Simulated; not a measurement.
# NiH (Fm-3m): from the cell to its phonons

Task: relax NiH (Fm-3m), then find its harmonic phonons.

Method: DFT PBEsol, scalar-relativistic, plane waves, PAW; PAW set soft_1.

## (1) The structure

It takes space group Fm-3m (No. 225, cubic). Conventional cell: a = 3.677 Å, b = 3.677 Å, c = 3.677 Å, α = 90.00°, β = 90.00°, γ = 90.00°. Nearest to Ni lie 6 H at 1.84 Å. Nearest to H lie 6 Ni at 1.84 Å. Farther neighbours are not listed.

## (2) Relaxation

The cell and atoms are relaxed, since residual forces and stress would shift the frequencies.

File input.yaml:

```yaml
crystal:
  lattice:
    - [0.0, 1.8386712457, 1.8386712457]
    - [1.8386712457, 0.0, 1.8386712457]
    - [1.8386712457, 1.8386712457, 0.0]
  atoms:
    - { symbol: Ni, position: [0.0, 0.0, 0.0] }
    - { symbol: H, position: [0.5, 0.5, 0.5] }
kpoints:
  mp_grid: { grid: [20, 20, 20] }
hamiltonian:
  xc: pbesol
  pseudopotentials: { kind: paw, paw: { folder: soft_1 }, xc_functional: pbe }
scf:
  occupations: { method: gaussian, width: 0.1 }
output:
  forces: true
  stress: true
  eigenvalues: true
relax:
  adjacent_minimum: "off"
  f_tol: 0.005
  max_steps: 80
  cell: { stress_tol: 0.05 }
```

On the command line:

```sh
$ dft run input.yaml --threads 4 --pin off --max-ram 10240MiB --backend cpu --events-out ev --progress --plain --runs-dir out
```

Numbers of over 12 decimals in the logs are rounded to 6 here.

The log of the run:

```text
Engine: dft, x86_64-unknown-linux-gnu
Pseudopotentials: kind: paw
Pseudopotential: Ni, paw, valence charge 18, recommended cutoff 420 eV (normal), soft_1/Ni.paw
Pseudopotential: H, paw, valence charge 1, recommended cutoff 420 eV (normal), soft_1/H.paw
Functional definition: PBEsol
  exchange = pbesol_x
  correlation = pbesol_c
Crystal: 2 atoms, lattice volume = 12.432 Å³
Basis set: ecut = 420 eV, 259 PW (Γ), exchange–correlation on 36×36×36 points (8 copies of the dense FFT grid, shifted against one another)
Bands: 14, of which v1, the nominal top of the filled ones, is band 10 counted from 1 (9 counted from 0)
Symmetry: 48 space group operations
Space group: Fm-3m (ITA 225), of the structure as read, at distance tolerance 2.3e-5 Å
k-points: 256 of 8000
Non-local potential: Ni, projectors of the file, l = 0: 3, l = 1: 2, l = 2: 3, l = 3: 1
Non-local potential: H, projectors of the file, l = 0: 2, l = 1: 1
PAW form: soft (Blöchl's): semilocal exchange-correlation on the pseudo side does not see the compensation charge
PAW frozen core: Ni, regenerated for the run's functional, and the local potential with it (the file was generated under x = pbe(κ = 0.804, μ = 0.219515), c = pbe(β = 0.066725))
PAW one-centre angular grid: Ni, 590 points (default); XC on 64 Gauss nodes
PAW one-centre angular grid: H, 110 points (default); XC on 64 Gauss nodes
Initial density: superposition of atomic densities (chi_scale 0.1, normalization cell, long waves kept (reshape's long-wave potential 0.00 eV rms))
Initial wavefunctions: pseudopotential atomic-orbital guess
Functional: x = pbesol(κ = 0.804, μ = 0.123457), c = pbesol(β = 0.046)
SCF iter   1: F=—  HF=-5820.898422 eV  |F-HF|=—  |Δ(HF+E_count)|=         —  Δρ=2.44e-2  dr2=4.49e-2  ethr=3.10e-3  ⟨swp⟩=3.5  Hψ=15864  notcnv=0
preconditioner: auto → none  [metal: Δε(μ)=0.041 eV  Ē_g=14.415 eV  σ=0.100 eV  W_gap=0.23  n_scr=0 (ndim 8)  ℏωp=34.9 eV  f_vac=0.000  D(μ)=0.61/eV (n_scr^D=8)]
SCF iter   2: F=—  HF=-5820.867964 eV  |F-HF|=—  |Δ(HF+E_count)|=   3.05e-2  Δρ=1.04e-2  dr2=5.90e-3  ethr=2.36e-4  ⟨swp⟩=2.4  Hψ=7597  notcnv=0  defer=79
SCF iter   3: F=—  HF=-5820.863922 eV  |F-HF|=—  |Δ(HF+E_count)|=   4.04e-3  Δρ=4.29e-3  dr2=1.41e-3  ethr=3.10e-5  ⟨swp⟩=2.0  Hψ=6322  notcnv=0  defer=79
SCF iter   4: F=—  HF=-5820.863941 eV  |F-HF|=—  |Δ(HF+E_count)|=   1.92e-5  Δρ=2.80e-4  dr2=7.06e-6  ethr=7.44e-6  ⟨swp⟩=2.7  Hψ=5697  notcnv=0  defer=79
SCF iter   5: F=—  HF=-5820.863931 eV  |F-HF|=—  |Δ(HF+E_count)|=   1.02e-5  Δρ=2.13e-5  dr2=4.04e-8  ethr=3.71e-8  ⟨swp⟩=2.1  Hψ=4832  notcnv=0  defer=79
SCF iter   6: F=-5820.863930 eV  HF=-5820.863930 eV  |F-HF|=1.96e-10  |Δ(HF+E_count)|=   2.91e-8  Δρ=2.32e-6  dr2=4.36e-10  ethr=2.12e-10  ⟨swp⟩=6.3  Hψ=16755  notcnv=0
SCF 1 converged in 6 iterations: F = -5820.863930 eV  dr2 = 4.36e-10
  greatest PAW one-centre occupation: 1.001 electrons in one spin orbital (limit 2), on the Ni atom at site 0 (counted from 0), in its partial waves of l = 1
relax step   1: F+E_penalty+E_count = -5820.86393049 eV  Δ(F+E_penalty+E_count) = +0.000e0 eV  max|allowed force component| = 3.681e-30 eV/Å  Δτ_max = 0.0000 Å  P = -1.280 GPa  Ω = 12.432 Å³  (6 SCF iters, dr2 threshold 1.00e-7 eV, accepted)
Crystal: 2 atoms, lattice volume = 12.389 Å³
Initial density: handed on by an earlier stage of this run
Initial wavefunctions: those handed on with the density
iter 1 solved again at ethr=2.21e-7 eV; its pass at ethr=3.10e-3 eV (dr2=4.20e-5 eV) is discarded
SCF iter   1: F=—  HF=-5820.864227 eV  |F-HF|=—  |Δ(HF+E_count)|=         —  Δρ=6.82e-4  dr2=3.71e-5  ethr=2.21e-7  ⟨swp⟩=2.1  Hψ=20947  notcnv=0
preconditioner: auto → none  [metal: Δε(μ)=0.028 eV  Ē_g=14.406 eV  σ=0.100 eV  W_gap=0.16  n_scr=0 (ndim 8)  ℏωp=35.0 eV  f_vac=0.000  D(μ)=0.60/eV (n_scr^D=8)]
SCF iter   2: F=—  HF=-5820.864221 eV  |F-HF|=—  |Δ(HF+E_count)|=   6.61e-6  Δρ=1.52e-4  dr2=2.18e-6  ethr=1.95e-7  ⟨swp⟩=1.3  Hψ=3932  notcnv=0
iter 3 did not close the SCF: its close was put off for the readings that it lacked (scf_convergence_deferred on its scf_iter line)
SCF iter   3: F=-5820.864220 eV  HF=-5820.864220 eV  |F-HF|=6.36e-8  |Δ(HF+E_count)|=   3.25e-7  Δρ=4.17e-5  dr2=1.38e-7  ethr=1.15e-8  ⟨swp⟩=1.9  Hψ=4679  notcnv=0
iter 4 did not close the SCF: its close was put off for the readings that it lacked (scf_convergence_deferred on its scf_iter line)
SCF iter   4: F=-5820.864220 eV  HF=-5820.864220 eV  |F-HF|=3.93e-10  |Δ(HF+E_count)|=   6.63e-9  Δρ=7.14e-6  dr2=2.61e-9  ethr=7.29e-10  ⟨swp⟩=2.3  Hψ=5255  notcnv=0
iter 5 did not close the SCF: its close was put off for the readings that it lacked (scf_convergence_deferred on its scf_iter line)
SCF iter   5: F=-5820.864220 eV  HF=-5820.864220 eV  |F-HF|=2.09e-11  |Δ(HF+E_count)|=  5.81e-10  Δρ=6.81e-7  dr2=2.28e-11  ethr=1.37e-11  ⟨swp⟩=1.3  Hψ=3888  notcnv=0
SCF iter   6: F=-5820.864220 eV  HF=-5820.864220 eV  |F-HF|=9.09e-13  |Δ(HF+E_count)|=  3.64e-12  Δρ=6.93e-8  dr2=2.80e-13  ethr=1.00e-12  ⟨swp⟩=2.0  Hψ=9738  notcnv=0
SCF 2 converged in 6 iterations: F = -5820.864220 eV  dr2 = 2.80e-13
relax step   2: F+E_penalty+E_count = -5820.86422040 eV  Δ(F+E_penalty+E_count) = -2.899e-4 eV  max|allowed force component| = 2.876e-31 eV/Å  Δτ_max = 0.0000 Å  P = -0.518 GPa  Ω = 12.389 Å³  energy of the carried Pulay correction = +4.884e-5 eV  (6 SCF iters, dr2 threshold 2.00e-7 eV, accepted)
Crystal: 2 atoms, lattice volume = 12.360 Å³
iter 1 solved again at ethr=1.02e-7 eV; its pass at ethr=3.10e-3 eV (dr2=1.93e-5 eV) is discarded
SCF iter   1: F=—  HF=-5820.864304 eV  |F-HF|=—  |Δ(HF+E_count)|=         —  Δρ=4.61e-4  dr2=1.70e-5  ethr=1.02e-7  ⟨swp⟩=2.1  Hψ=20973  notcnv=0
preconditioner: auto → none  [metal: Δε(μ)=0.028 eV  Ē_g=14.433 eV  σ=0.100 eV  W_gap=0.16  n_scr=0 (ndim 8)  ℏωp=35.0 eV  f_vac=0.000  D(μ)=0.60/eV (n_scr^D=8)]
SCF iter   2: F=—  HF=-5820.864300 eV  |F-HF|=—  |Δ(HF+E_count)|=   3.34e-6  Δρ=1.03e-4  dr2=9.96e-7  ethr=8.93e-8  ⟨swp⟩=1.4  Hψ=3945  notcnv=0
iter 3 did not close the SCF: its close was put off for the readings that it lacked (scf_convergence_deferred on its scf_iter line)
SCF iter   3: F=-5820.864300 eV  HF=-5820.864300 eV  |F-HF|=2.85e-8  |Δ(HF+E_count)|=   1.45e-7  Δρ=2.83e-5  dr2=6.32e-8  ethr=5.24e-9  ⟨swp⟩=2.0  Hψ=4732  notcnv=0
iter 4 did not close the SCF: its close was put off for the readings that it lacked (scf_convergence_deferred on its scf_iter line)
SCF iter   4: F=-5820.864300 eV  HF=-5820.864300 eV  |F-HF|=1.79e-10  |Δ(HF+E_count)|=   3.57e-9  Δρ=4.85e-6  dr2=1.21e-9  ethr=3.33e-10  ⟨swp⟩=2.3  Hψ=5257  notcnv=0
iter 5 did not close the SCF: its close was put off for the readings that it lacked (scf_convergence_deferred on its scf_iter line)
SCF iter   5: F=-5820.864300 eV  HF=-5820.864300 eV  |F-HF|=1.18e-11  |Δ(HF+E_count)|=  2.60e-10  Δρ=4.76e-7  dr2=1.13e-11  ethr=6.35e-12  ⟨swp⟩=1.3  Hψ=3835  notcnv=0
SCF iter   6: F=-5820.864300 eV  HF=-5820.864300 eV  |F-HF|=9.09e-13  |Δ(HF+E_count)|=  9.09e-13  Δρ=5.18e-8  dr2=1.54e-13  ethr=1.00e-12  ⟨swp⟩=1.7  Hψ=9143  notcnv=0
SCF 3 converged in 6 iterations: F = -5820.864300 eV  dr2 = 1.54e-13
relax step   3: F+E_penalty+E_count = -5820.86430022 eV  Δ(F+E_penalty+E_count) = -7.982e-5 eV  max|allowed force component| = 1.726e-31 eV/Å  Δτ_max = 0.0000 Å  P = +0.005 GPa  Ω = 12.360 Å³  energy of the carried Pulay correction = +8.200e-5 eV  (6 SCF iters, dr2 threshold 2.00e-7 eV, accepted)
Initial wavefunctions: pseudopotential atomic-orbital guess (no wavefunctions were taken with the density)
iter 1 solved again at ethr=5.53e-10 eV; its pass at ethr=3.10e-3 eV (dr2=1.05e-7 eV) is discarded
SCF iter   1: F=—  HF=-5820.864224 eV  |F-HF|=—  |Δ(HF+E_count)|=         —  Δρ=1.54e-5  dr2=4.22e-9  ethr=5.53e-10  ⟨swp⟩=4.1  Hψ=28726  notcnv=0
preconditioner: auto → none  [metal: Δε(μ)=0.028 eV  Ē_g=14.435 eV  σ=0.100 eV  W_gap=0.16  n_scr=0 (ndim 8)  ℏωp=35.0 eV  f_vac=0.000  D(μ)=0.60/eV (n_scr^D=8)]
SCF iter   2: F=—  HF=-5820.864224 eV  |F-HF|=—  |Δ(HF+E_count)|=   5.69e-7  Δρ=9.56e-6  dr2=3.10e-9  ethr=2.22e-11  ⟨swp⟩=2.0  Hψ=5824  notcnv=0
SCF iter   3: F=—  HF=-5820.864224 eV  |F-HF|=—  |Δ(HF+E_count)|=   1.74e-9  Δρ=3.01e-6  dr2=5.57e-10  ethr=1.63e-11  ⟨swp⟩=1.7  Hψ=4318  notcnv=0
iter 4 did not close the SCF: its close was put off for the readings that it lacked (scf_convergence_deferred on its scf_iter line)
SCF iter   4: F=-5820.864224 eV  HF=-5820.864224 eV  |F-HF|=9.09e-13  |Δ(HF+E_count)|=  1.29e-10  Δρ=3.65e-7  dr2=5.10e-12  ethr=2.93e-12  ⟨swp⟩=2.0  Hψ=4695  notcnv=0
iter 5 did not close the SCF: its close was put off for the readings that it lacked (scf_convergence_deferred on its scf_iter line)
SCF iter   5: F=-5820.864224 eV  HF=-5820.864224 eV  |F-HF|=9.09e-13  |Δ(HF+E_count)|=  3.64e-12  Δρ=2.00e-8  dr2=2.00e-14  ethr=1.00e-12  ⟨swp⟩=1.0  Hψ=3584  notcnv=0
iter 6 did not close the SCF: its close was put off for the readings that it lacked (scf_convergence_deferred on its scf_iter line)
SCF iter   6: F=-5820.864224 eV  HF=-5820.864224 eV  |F-HF|=1.82e-12  |Δ(HF+E_count)|=  1.82e-12  Δρ=1.14e-9  dr2=4.50e-17  ethr=1.00e-12  ⟨swp⟩=1.0  Hψ=3584  notcnv=0
iter 7 did not close the SCF: its close was put off for the readings that it lacked (scf_convergence_deferred on its scf_iter line)
SCF iter   7: F=-5820.864224 eV  HF=-5820.864224 eV  |F-HF|=9.09e-13  |Δ(HF+E_count)|=    0.00e0  Δρ=5.40e-10  dr2=1.62e-17  ethr=1.00e-12  ⟨swp⟩=1.0  Hψ=3584  notcnv=0
SCF iter   8: F=-5820.864224 eV  HF=-5820.864224 eV  |F-HF|=9.09e-13  |Δ(HF+E_count)|=  9.09e-13  Δρ=7.29e-11  dr2=1.05e-19  ethr=1.00e-12  ⟨swp⟩=2.3  Hψ=10940  notcnv=0
SCF 4 converged in 8 iterations: F = -5820.864224 eV  dr2 = 1.05e-19
relax step   4: F+E_penalty+E_count = -5820.86422371 eV  Δ(F+E_penalty+E_count) = +7.651e-5 eV  max|allowed force component| = 3.410e-31 eV/Å  Δτ_max = 0.0000 Å  P = +0.004 GPa  Ω = 12.360 Å³  stress off target by 4.35e-3 GPa  SCF on the basis re-selected at this cell (its energy is not comparable with the rows above)  (8 SCF iters)
basis re-selected at this cell: Δ(F+E_penalty+E_count) = +7.651e-5 eV, ΔP = -0.001 GPa vs the last step (what re-selecting the basis moved, of the pressure what is left beyond the Pulay correction that the steps carried, after the strain that the cell walked since its last selection, with what the two solves' SCF thresholds leave and, on support functions, any second-order correction that the steps lacked; it is no m [...]
SCF converged after 8 iterations
Free energy (F): -5820.864224 eV
Harris-Foulkes:  -5820.864224 eV  (|F-HF|=9.09e-13)
Internal energy: -5820.861219 eV  (E = F + TS)
E sigma→0 (E₀):  -5820.862721 eV
Entropy (-TS):   -0.003005 eV (-1.503 meV/atom)
Fermi energy:    17.214192 eV
--- Per-component energies (eV) ---
  E_band       = -292.231295
  E_kinetic    = 356.257601
  E_local      = -2858.715601  (includes V_loc(G=0)·N_el)
  E_nonlocal   = -113.586321
  E_hartree    = 1541.741962
  E_xc         = -121.861088
  E_vxc        = -158.050264  (∫ρ·V_xc dr)
  E_paw        = -1624.876873  (= ΣΔE_a)
  E_vpaw       = -601.620524  (= ΣTr[D̂ρ^β])
  E_aug_tail   = -0.000110  (compensation charges beyond the density's cutoff)
  E_ewald      = -3000.018077
  E_core_change = 0.197289  (= ΣΔE_core)
  E_smearing   = -0.003005  (= −TS)
  E_closure    = -0.000000  (closes the sum)
  Σ components = -5820.864224   (vs F -5820.864224, Δ=0.00e0)
--- Forces (eV/Å), atoms counted from 1 ---
  atom   1  Ni    -0.00000000     0.00000000    -0.00000000
  atom   2  H      0.00000000    -0.00000000     0.00000000
  max |Σ_I F_I| component: 2.22e-31 eV/Å
--- Stress (GPa, compression-positive) ---
        0.004345       0.000000       0.000000
        0.000000       0.004345       0.000000
        0.000000       0.000000       0.004345
  P = ⅓ Tr σ = 0.0043 GPa (0.043 kbar)
--- Band table (eV; the first three rows and the last of 256) ---
  k-point 0: bands = [... 6 lower, 15.0949, 15.0949, 15.9680, 15.9680, 32.2918, 38.3397, 38.4936, 38.4936]
  k-point 1: bands = [... 6 lower, 15.1150, 15.1150, 15.9556, 15.9556, 31.8224, 37.7587, 38.4203, 38.4203]
  k-point 2: bands = [... 6 lower, 15.1670, 15.1670, 15.9271, 15.9271, 30.6366, 36.5206, 38.2381, 38.2381]
  k-point 255: bands = [... 6 lower, 14.2210, 15.7288, 16.9488, 20.4991, 22.5957, 22.5957, 25.1052, 40.0967]
--- Relaxed structure (3 steps of the walk, 3 accepted, 1 SCFs on fresh bases) ---
  F+E_penalty+E_count = -5820.86422371 eV   max|allowed force component| = 3.410e-31 eV/Å   (the final SCF, on the basis selected at the relaxed cell)
  cell:  # Å, volume = 12.3601 Å³
    - [0, 1.835116, 1.835116]
    - [1.835116, 0, 1.835116]
    - [1.835116, 1.835116, 0]
  atoms:
    - { symbol: Ni, position: [0, 0, 0] }
    - { symbol: H, position: [0.5, 0.5, 0.5] }
```

The job ended after 2.1 s (4 threads of AMD EPYC 9R14 (Zen 4), shared host; peak memory 0.49 GiB).

This run has no spin polarisation, although Ni can carry a moment.

Relaxation path:

| step | energy less that of the first step (eV) | largest force component (eV/Å) | pressure (GPa) | volume (Å³) |
| --- | --- | --- | --- | --- |
| 1 | 0.0000 | 0.0000 | -1.28 | 12.43 |
| 2 | -0.0003 | 0.0000 | -0.52 | 12.39 |
| 3 | -0.0004 | 0.0000 | 0.01 | 12.36 |
| 4* | -0.0003 | 0.0000 | 0.00 | 12.36 |

Relaxation steps marked * repeat the geometry before them on a plane-wave basis chosen anew for their cell, so energy and pressure can jump there.

The run keeps the 48 symmetry operations that it works with, so distortions that break them were not tested.

| conventional cell, symmetrised | before | after | change |
| --- | --- | --- | --- |
| a (Å) | 3.677 | 3.670 | -0.2 % |
| b (Å) | 3.677 | 3.670 | -0.2 % |
| c (Å) | 3.677 | 3.670 | -0.2 % |
| volume (Å³/atom) | 6.22 | 6.18 | -0.6 % |

Final coordinates:

```xyz
2
Lattice="0.0000 1.8351 1.8351 1.8351 0.0000 1.8351 1.8351 1.8351 0.0000" Properties=species:S:1:pos:R:3 pbc="T T T"
Ni    0.0000    0.0000    0.0000
H     1.8351    1.8351    1.8351
```

Numbers from this step:

* pressure: 0.004345 GPa
* volume per atom: 6.180 Å³
* gap on the k-mesh: 0 eV

In this step the volume went from 6.22 to 6.18 Å³/atom.

## (3) Relaxing to small forces for the phonons

Phonons need a cell at rest on their own settings, so the relaxation is repeated with tight tolerances on forces and stress, using the mesh and the filling of the phonon run that follows.

input.yaml, the sections that differ from step 2:

```yaml
crystal:
  lattice:
    - [0.0, 1.8351164305, 1.8351164305]
    - [1.8351164305, 0.0, 1.8351164305]
    - [1.8351164305, 1.8351164305, 0.0]
  atoms:
    - { symbol: Ni, position: [0.0, 0.0, 0.0] }
    - { symbol: H, position: [0.5, 0.5, 0.5] }
scf:
  occupations: { method: methfessel_paxton, width: 0.2 }
relax:
  adjacent_minimum: "off"
  f_tol: 0.001
  max_steps: 60
  cell: { stress_tol: 0.01 }
# kpoints, hamiltonian, output: as in step 2
```

The log of the run:

```text
[...]
Crystal: 2 atoms, lattice volume = 12.360 Å³
Basis set: ecut = 420 eV, 259 PW (Γ), exchange–correlation on 36×36×36 points (8 copies of the dense FFT grid, shifted against one another)
Bands: 14, of which v1, the nominal top of the filled ones, is band 10 counted from 1 (9 counted from 0)
Symmetry: 48 space group operations
[...]
k-points: 256 of 8000
[...]
k-point 255: bands = [... 6 lower, 14.2270, 15.7351, 16.9565, 20.5061, 22.6027, 22.6027, 25.1129, 40.1064]
--- Relaxed structure (3 steps of the walk, 3 accepted, 1 SCFs on fresh bases) ---
[...]
cell:  # Å, volume = 12.3570 Å³
    - [0, 1.834966, 1.834966]
    - [1.834966, 0, 1.834966]
    - [1.834966, 1.834966, 0]
  atoms:
    - { symbol: Ni, position: [0, 0, 0] }
    - { symbol: H, position: [0.5, 0.5, 0.5] }
[key lines of the parts left out:]
SCF converged after 4 iterations
Free energy (F): -5820.861642 eV
Fermi energy:    17.208885 eV
P = ⅓ Tr σ = 0.0013 GPa (0.013 kbar)
```

Elapsed: 2 s, on 4 threads; peak memory 0.49 GiB; 6.4 s of CPU time.

Little changed from the start: no atom moved by 0.005 Å and no cell edge by 0.1 %.

This step gave:

```
pressure        : 0.001345 GPa
volume per atom : 6.179 Å³
```

The forces vanish by symmetry and the pressure is 0.001 GPa, within the tolerances set. The cell now holds 6.18 Å³/atom.

## (4) Linear response at the zone centre

The zone centre comes first: it holds the modes that light can see, as far as symmetry allows. No field response is asked, since the mesh shows no gap.

input.yaml, the sections that differ from step 3:

```yaml
crystal:
  lattice:
    - [0.0, 1.8349658991, 1.8349658991]
    - [1.8349658991, 0.0, 1.8349658991]
    - [1.8349658991, 1.8349658991, 0.0]
  atoms:
    - { symbol: Ni, position: [0.0, 0.0, 0.0] }
    - { symbol: H, position: [0.5, 0.5, 0.5] }
output:
  eigenvalues: true
phonons:
  method: dfpt
# kpoints, hamiltonian, scf: as in step 3
# relax: removed
```

The log of the run:

```text
[...]
Crystal: 2 atoms, lattice volume = 12.357 Å³
Basis set: ecut = 420 eV, 259 PW (Γ), exchange–correlation on 36×36×36 points (8 copies of the dense FFT grid, shifted against one another)
Bands: 14, of which v1, the nominal top of the filled ones, is band 10 counted from 1 (9 counted from 0)
Symmetry: 48 space group operations
k-points: 641 of 8000 (irreducible under 8 space group operations, time reversal used)
[...]
SCF iter   1: F=—  HF=-5820.895682 eV  |F-HF|=—  |Δ(HF+E_count)|=         —  Δρ=2.40e-2  dr2=4.26e-2  ethr=3.10e-3  ⟨swp⟩=3.3  Hψ=39156  notcnv=0
[...]
SCF iter   7: F=-5820.861642 eV  HF=-5820.861642 eV  |F-HF|=9.09e-13  |Δ(HF+E_count)|=  4.37e-11  S|Δr|=    0.00e0  Δρ=1.56e-7  dr2=1.09e-12  ethr=1.00e-12  ⟨swp⟩=5.8  Hψ=44615  notcnv=0
SCF 1 converged in 7 iterations: F = -5820.861642 eV  dr2 = 1.09e-12
[...]
DFPT response loops at Γ: preconditioner auto → Kerker (q_TF=auto, 2.931 Å⁻¹) (partly filled bands, converged f_vac=0.000); β = 1.00, the filter's whole step (`scf.mixing.beta` (0.50) is not read by the response loops under this deck's `scf.mixing.preconditioner`; to damp them name `kerker` or `kerker_dos`, under which they read `scf.mixing.beta`, and type it under 1.00, their step now; both keys bind the ground state too); Broyden in place of MSR1
SCF converged after 7 iterations
[...]
Free energy (F): -5820.861642 eV
[...]
Internal energy: -5820.864864 eV  (E = F + TS)
E sigma→0 (E₀):  -5820.862448 eV
Entropy (-TS):   0.003222 eV (1.611 meV/atom)
Fermi energy:    17.208886 eV
[...]
--- Band table (eV; the first three rows and the last of 641) ---
  k-point 0: bands = [... 6 lower, 15.1016, 15.1016, 15.9746, 15.9746, 32.2990, 38.3470, 38.5015, 38.5015]
  k-point 1: bands = [... 6 lower, 15.1217, 15.1217, 15.9621, 15.9621, 31.8295, 37.7665, 38.4283, 38.4283]
  k-point 2: bands = [... 6 lower, 15.1737, 15.1737, 15.9337, 15.9337, 30.6435, 36.5287, 38.2462, 38.2462]
  k-point 640: bands = [... 6 lower, 14.2270, 15.7351, 16.9565, 20.5062, 22.6027, 22.6027, 25.1129, 40.1064]
--- Phonons (Γ-DFPT): 2 representative perturbations + reference, on 641 of 8000 k-points (Σ response iterations 7) ---
  k mesh reduced under 8 symmetry operations, with k and −k counted as one. Each operation leaves every solved perturbation unchanged. A smaller set is not used because it would not reduce the number of displacements times k-points to solve
  ASR residual: 1.069e-4 → 0.000e0 eV/Å²; symmetrization residual: 7.737e-9 eV/Å²
  ASR residual per site (eV/Å²): 1.07e-4 4.64e-6
  Γ frequencies (cm⁻¹): 0.00 0.00 0.00 593.74 593.74 593.74
  non-analytic LO–TO correction: not included (Born effective charges unavailable; polar crystals: no LO–TO splitting at Γ)
```

Wall time 6 s (4 threads); peak memory 0.75 GiB; 19 s of CPU time.

Numbers from this step:

```
sum-rule residual before enforcement                    : 1.07e-4 eV/Å²
point group                                             : m-3m
highest optical mode at the zone centre (no LO-TO term) : 593.7 cm⁻¹
lowest optical zone-centre mode                         : 593.7 cm⁻¹
```

Patterns of degenerate modes are one choice out of their space. Modes at Γ, with each element's share of the kinetic energy:

| mode | frequency (cm⁻¹) | symmetry | Ni % | H % |
| --- | --- | --- | --- | --- |
| 1 | 0.0 | acoustic | 98 | 2 |
| 2 | 0.0 | acoustic | 98 | 2 |
| 3 | 0.0 | acoustic | 98 | 2 |
| 4 | 593.7 | T1u | 2 | 98 |
| 5 | 593.7 | T1u | 2 | 98 |
| 6 | 593.7 | T1u | 2 | 98 |

Displacements in mode 6 (593.7 cm⁻¹), the largest set to 1:
```
Ni1  0.00  0.00 -0.02
H2   0.00  0.05  1.00
```

Before it was imposed, the acoustic sum rule was missed by 1.1e-4 eV/Å². Small misses are needed for a sound result but don't prove that mesh and cutoff are converged. The lowest optical mode is real, 594 cm⁻¹.

[end of part 1 of 2]

[Logs are printed without paths, hosts, clocks, repeated set-up lines and the standing remarks that a program may print on its own settings, such as how far it seeks lower states.]

[Hosts, paths, dates, database ids (printed as entryN), source tags and the programs' standing remarks are cut or masked in the printed files.]
